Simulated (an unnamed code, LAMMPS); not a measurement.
# Which site? As in place of Si in amorphous 86SiO2-14Al2O3 (mol %) (92 atoms): runs compared

Aim: make As in place of Si at several sites of amorphous 86SiO2-14Al2O3 (mol %) (92 atoms), relax each, and compare their energies.

Computed with the unnamed code: Kohn-Sham DFT, PBE, PAW (set soft_2), plane waves.

In doubt: warnings of the run leave room for a lower electronic state (in some of the runs), so energies may not be the lowest and differences between runs may mislead.

## (1) The cell as built

The cell holds 92 atoms: 24 Si, 8 Al and 60 O. Cell: a = 10.943 Å, b = 10.943 Å, c = 10.943 Å, α = 90.0°, β = 90.0°, γ = 90.0°. 92 atoms (24 Si, 8 Al, 60 O) placed at random at 2.34 g/cm³, melted at 5000 K for 10 ps at fixed volume with the Morse and Coulomb pair potential with partial charges (Pedone, Malavasi, Menziani, Cormack and Segre, J. Phys. Chem. B 110, 11780 (2006)). Quenched from 5000 K to 300 K at 50 K/ps and fixed volume, held 5 ps, then minimised at fixed cell.

Limits known from the start: The quench rate of 50 K/ps is many orders above laboratory rates, so the cell is likely richer in defects and strain than a real sample. The network of bonds at the start is that of the classical potential that made the cell, and needn't be the one that DFT or experiment would give. Only the Γ point is sampled, in a cell whose shortest periodic width is 11 Å.

## (2) The reference run

The reference is a single point at the end of the relaxation.

Every defect cell starts from the geometry of this run and is relaxed in the fixed cell.

Its input, with most atom lines left out:

```yaml
crystal:
  lattice:
    - [10.9431, 0.0, 0.0]
    - [0.0, 10.9431, 0.0]
    - [0.0, 0.0, 10.9431]
  atoms:
    - { symbol: Si, position: [0.95407, 0.02054, 0.73867] }
    - { symbol: Si, position: [0.95086, 0.35344, 0.07793] }
    - { symbol: Si, position: [0.46707, 0.66243, 0.72191] }
    - { symbol: Si, position: [0.37592, 0.15068, 0.9559] }
    - { symbol: Si, position: [0.69091, 0.07903, 0.79493] }
    - { symbol: Si, position: [0.09466, 0.29579, 0.3224] }
    - { symbol: Si, position: [0.69337, 0.10353, 0.30701] }
    [... atom lines 8 to 92 left out ...]
kpoints:
  mp_grid: { grid: [1, 1, 1] }
hamiltonian:
  xc: pbe
scf:
  occupations: { method: fermi_dirac, width: 0.025 }
output:
  forces: true
  stress: true
  populations: true
  dos:
    method: { smearing: { sigma: 0.08 } }
    de: 0.1
    projected: { site_lists: { Al: [Al], O: [O], Si: [Si] } }
  eigenvalues: true
  write_density: true
  write_potential: true
  volumetric_format: npy
```

```
free energy per atom   : -583.7643 eV/atom
r.m.s. force component : 0.00357 eV/Å
pressure               : -1.564 GPa
```

Filled and empty levels are parted by 3.99 eV (at Γ alone); a semilocal functional tends to put such gaps too low. In a disordered cell it changes from sample to sample, and tail or defect levels can set it.

## (3) The runs

Each row is one run, on 4 threads of Intel Xeon at 2.50GHz (Skylake/Cascade Lake), shared host. The free energy is the program's total, comparable only between runs with the same functional, potentials and atoms.

| run | atoms | outcome | ionic steps, all passes | free energy (eV) | time | host memory (GiB) |
| --- | --- | --- | --- | --- | --- | --- |
| Single point at the start | 92 | converged | - | -53703.149 | 84 s | 1.5 |
| Relaxation | 92 | converged | 7 | -53706.316 | 6.4 min | 1.5 |
| Single point at the relaxed geometry | 92 | converged | - | -53706.316 | 1.9 min | 1.6 |
| As on a site of Si, site Si2 | 92 | converged | 12 | -57920.604 | 28 min | 2.6 |
| As on a site of Si, site Si19 | 92 | converged | 16 | -57920.612 | 34 min | 2.6 |
| As on a site of Si, site Si6 | 92 | converged | 15 | -57920.826 | 15 min | 2.6 |
| As on a site of Si, site Si4 | 92 | converged | 12 | -57920.644 | 13 min | 2.6 |
| As on a site of Si, site Si22 | 92 | converged | 12 | -57920.660 | 12 min | 2.6 |
| As on a site of Si, site Si16 | 92 | converged | 12 | -57920.744 | 11 min | 2.6 |
| As on a site of Si, site Si14 | 92 | converged | 15 | -57921.071 | 12 min | 2.6 |
| As on a site of Si, site Si11 | 92 | converged | 14 | -57920.606 | 13 min | 2.6 |

In some runs the program notes that the exchange-correlation potential is rough where the density is thin and starting moments were not kept. Further notices: earlier solves read negative; negative dielectric reading.

Local excerpt of 11 atoms (numbers count through the whole input) about site Si14, the cheapest one, after relaxation; x, y, z are measured from there.

| atom | x | y | z | distance (Å) | bonds | moment (μB) |
| --- | --- | --- | --- | --- | --- | --- |
| As14 | 0.08 | -0.23 | -0.17 | 0.30 | 3 | 0.09 |
| O82 | -1.17 | -0.31 | 1.00 | 1.57 | 2 | 0.11 |
| O84 | -0.11 | 1.31 | -0.91 | 1.60 | 2 | 0.04 |
| O74 | -0.47 | -1.41 | -1.42 | 2.06 | 2 | 0.16 |
| O46 | 1.84 | 0.70 | 0.98 | 2.19 | 2 | 0.13 |
| Al32 | -2.27 | -1.65 | 1.40 | 3.13 | 4 | 0.00 |
| Al27 | 3.09 | -0.48 | 0.37 | 3.15 | 4 | 0.00 |
| Si24 | -0.89 | 2.57 | -1.64 | 3.18 | 4 | 0.00 |
| O55 | 2.92 | 0.01 | -1.33 | 3.21 | 2 | 0.03 |
| O85 | 0.21 | 1.75 | 2.72 | 3.24 | 2 | 0.00 |
| Si12 | 1.67 | 1.92 | 2.07 | 3.28 | 4 | 0.00 |

The column of bonds counts only the pairs O-Si within 2.12 Å, O-Al within 2.33 Å, O-As within 2.08 Å; other neighbours, such as metal atoms beside each other in a compound, aren't counted, and periodic images can show an atom twice.

## (4) The sites compared

All these cells hold the same atoms, so their energies can be compared with no chemical potential.

| site | neighbours | mean distance (Å) | atoms within 6 Å | energy over the best site (eV) | before relaxation (eV) | gain on relaxing (eV) | moment (μB) |
| --- | --- | --- | --- | --- | --- | --- | --- |
| Si14 | O4 | 1.65 | 65 | 0.00 | 0.22 | 2.89 | 1.0 |
| Si6 | O4 | 1.64 | 68 | 0.24 | 0.55 | 2.96 | 1.0 |
| Si16 | O4 | 1.66 | 58 | 0.33 | 0.15 | 2.49 | 1.0 |
| Si22 | O4 | 1.65 | 60 | 0.41 | 0.29 | 2.54 | 1.0 |
| Si4 | O4 | 1.63 | 59 | 0.43 | 0.25 | 2.49 | 1.0 |
| Si19 | O4 | 1.65 | 61 | 0.46 | 0.00 | 2.20 | 1.0 |
| Si11 | O4 | 1.63 | 66 | 0.46 | 0.24 | 2.44 | -1.0 |
| Si2 | O4 | 1.64 | 65 | 0.47 | 0.23 | 2.43 | 1.0 |

Neighbours are those of the relaxed host within 2.12 Å (O-Si); other pairs aren't counted.

## (5) What came out

The cheapest site is Si14 (4 neighbours, O4); the dearest, Si2 (4 neighbours, O4), costs 0.47 eV more. Over 8 sites the energy shows no clear trend with the mean distance to neighbours. Relaxation changes the order: the best site before relaxing was Si19.

Caveats: Defects are neutral and interact with their images. The reference ran with fermi-dirac smearing of 0.025 eV, but 8 of the 8 defect cells with fermi-dirac smearing of 0.025 eV, spin polarised. In a disordered cell the relaxation can also rearrange atoms far from the site. In the spin-polarised runs the search for a state of lower energy was switched off. Only 8 of the 24 Si sites were tried; unless symmetry makes the others alike to these, a cheaper one may exist. A local or semilocal functional tends to spread out the unpaired spin of such defects. The pressure of -1.6 GPa shows the cell to be stretched for this functional.

The DFT runs together took 2.5 h of wall time.

[Logs are printed without paths, hosts, clocks, repeated set-up lines and the standing remarks that a program may print on its own settings, such as how far it seeks lower states.]

[Hosts, paths, dates, database ids (printed as entryN), source tags and the programs' standing remarks are cut or masked in the printed files.]
